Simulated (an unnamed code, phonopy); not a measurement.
# GaCo: free energy at 300 K against volume, fitted and tested on a withheld row

System: GaCo, 1 Ga and 1 Co in the cell, space group Pm-3m. From the study “Quasi-harmonic thermodynamics of GaCo (Pm-3m)”.

Method: DFT PBE, scalar-relativistic, plane waves, PAW (unnamed code). Settings shared by all rows: Gaussian occupations. The q-mesh is coarse, and the expansion can converge slowly with it. C_P at room temperature is 98 % of the classical 3R an atom; C_V is 95 %, and the rest is expansion work. In this metal the study includes the electrons' free energy, which adds a term that grows with temperature, so the heat capacities need not level off at 3R.

Computed values, one withheld:

```
volume (Å³/atom)  free energy at 300 K (meV/atom)
          11.969                             2.64
          12.093                             1.62
           12.15                                ?
          12.218                             1.89
          12.344                             3.41
```

Q: Choose a law, fit it, and give the withheld free energy at 300 K (volume = 12.15 Å³/atom).

**Law.** Energy against volume follows the Birch–Murnaghan form, which is a polynomial in the Eulerian strain: second order (which fixes B′ at 4), a parabola in t = (V/12.15)^(−2/3) − 1. In symbols, E = c0 + c1 t + c2 t², with free energy at 300 K in meV/atom.

**Fit.** Least squares on 4 rows gives c0 = 1.5858, c1 = -31.3967 and c2 = 13543.5.

| volume (Å³/atom) | t | computed | fit | computed − fit |
| --- | --- | --- | --- | --- |
| 11.969 | 0.010056 | 2.64 | 2.640 | 0.000 |
| 12.093 | 0.0031399 | 1.62 | 1.621 | -0.001 |
| 12.218 | -0.0037138 | 1.89 | 1.889 | 0.001 |
| 12.344 | -0.010505 | 3.41 | 3.410 | 0.000 |

The slope vanishes at t = 0.001159, so the minimum lies at V = 12.15 × (1 + t)^(−3/2) = 12.13 Å³/atom. There B = V d²E/dV² = (4/9)(1 + t)² (d²E/dt²) / V = 159 GPa.

**Prediction.** At volume = 12.15 Å³/atom, t = 0, so the law predicts 1.586 meV/atom. The computed value is 1.58 meV/atom, within one unit of its last digit of the prediction. The row lies between fitted rows, so this is an interpolation.

Wall times in the study that this comes from, which may hold more runs than are used here (unnamed code, PBE, spin-polarised, GaCo, 2 atoms), all on 4 threads of Arm Neoverse V1, shared host:

| run | k-mesh | cutoff | q-mesh | wall time |
| --- | --- | --- | --- | --- |
| SCF | 6×6×6 | 420 eV | – | 0.83 s |
| cell relaxation | 14×14×14 | 420 eV | – | 11 s |
| SCF | 14×14×14 | 420 eV | – | 9.1 s |
| cell relaxation | 16×16×16 | 420 eV | – | 12 s |
| DFPT phonons and thermal expansion | 16×16×16 | 487.2 eV | 2×2×2 | 25 min |

[Logs are printed without paths, hosts, clocks, repeated set-up lines and the standing remarks that a program may print on its own settings, such as how far it seeks lower states.]

[Hosts, paths, dates, database ids (printed as entryN), source tags and the programs' standing remarks are cut or masked in the printed files.]

[A step with changed settings may run another functional than the one named; its input shows which.]
